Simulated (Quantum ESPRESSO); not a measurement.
# Calculated records

Some values are withheld and marked by numbers in brackets.

```cif
data_caf2
_symmetry_space_group_name_H-M 'Fm-3m'
_symmetry_Int_Tables_number 225
_cell_length_a 5.3204
_cell_length_b 5.3204
_cell_length_c 5.3204
_cell_angle_alpha 90.000
_cell_angle_beta 90.000
_cell_angle_gamma 90.000
_cell_volume 150.61
loop_
_atom_site_label
_atom_site_type_symbol
_atom_site_symmetry_multiplicity
_atom_site_Wyckoff_symbol
_atom_site_fract_x
_atom_site_fract_y
_atom_site_fract_z
_atom_site_occupancy
Ca1 Ca 4 a 0.00000 0.00000 0.00000 1
F1 F 8 c 0.75000 0.25000 0.75000 1
_calc_subject 'CaF2 (Fluorite): what a setting does to the phonons'
_calc_method 'DFT LDA, scalar-relativistic, plane waves, PseudoDojo norm-conserving pseudopotentials'
_calc_program 'Quantum ESPRESSO 7.5'
_calc_settings_of_one_run 'cutoff 92 Ry, 8×8×8 k-mesh, fixed occupations, response threshold 1.00e-18, field response on, q point (0, 0, 0)'
_calc_notes 'These are harmonic frequencies at zero temperature: anharmonic shifts and linewidths and thermal expansion are left out.'
_calc_space_group_after_relaxation 'Fm-3m'
_calc_volume_per_atom '12.6 Å³'
_calc_gap_on_the_k_mesh '7.43 eV'
_calc_highest_optical_zone_centre_mode_no_lo_to_term '339.6 cm⁻¹'
_calc_lowest_optical_zone_centre_mode '278.8 cm⁻¹'
_calc_highest_mode_moved_by_the_lo_to_term '[1]'
_calc_mean_high_frequency_dielectric_constant '2.36'
_calc_largest_born_charge_in_size_third_of_the_trace '2.38 e'
_calc_mean_static_dielectric_constant '7.25'
_calc_imaginary_optical_modes_at_the_zone_centre_no_q_mesh_in_this_session 'none'
_calc_shift_between_the_two_tightest_values_of_k_divisions '0.0100 cm⁻¹'
```

Fill in the bracketed values.

[1] highest mode moved by the LO-TO term (CaF2 (Fluorite)): 488.4 cm⁻¹. Along the directions run, the highest mode that the macroscopic field moves lies at 488 cm⁻¹.

Wall times in the study that this comes from, which may hold more runs than are used here (LDA, CaF2, 3 atoms), on shared hosts:

| program | run | k-mesh | cutoff | hardware | runs | wall time |
| --- | --- | --- | --- | --- | --- | --- |
| Quantum ESPRESSO's pw.x | SCF | 4×4×4 to 16×16×16 | 92 Ry | 4 MPI ranks of Arm Neoverse V1 | 8 | 4.3 to 62 s each |
| Quantum ESPRESSO's pw.x | cell relaxation | 8×8×8 | 110 Ry | 4 MPI ranks of Arm Neoverse V1 | 1 | 84 s |
| Quantum ESPRESSO's ph.x | phonons by linear response | 8×8×8 to 16×16×16 | 92 Ry | 4 MPI ranks of Arm Neoverse V1 | 6 | 4.4 to 20 min each |
| Quantum ESPRESSO's dynmat.x | zone-centre modes, IR and Raman | 8×8×8 | 92 Ry | 1 thread of Arm Neoverse V1 | 2 | 0.46 s each |
| Quantum ESPRESSO's ph.x | phonons by linear response (altered settings) | 4×4×4 to 6×6×6 | 92 Ry | 4 MPI ranks of Arm Neoverse V1 | 2 | 79 s to 2.4 min each |

Each time is that of one step. Some steps read the files of earlier runs, which need not all be listed here.

[Host names and launcher messages were left out of these logs when they were recorded.]

[Logs are printed without paths, hosts, clocks, repeated set-up lines and the standing remarks that a program may print on its own settings, such as how far it seeks lower states.]

[Hosts, paths, dates, database ids (printed as entryN), source tags and the programs' standing remarks are cut or masked in the printed files.]
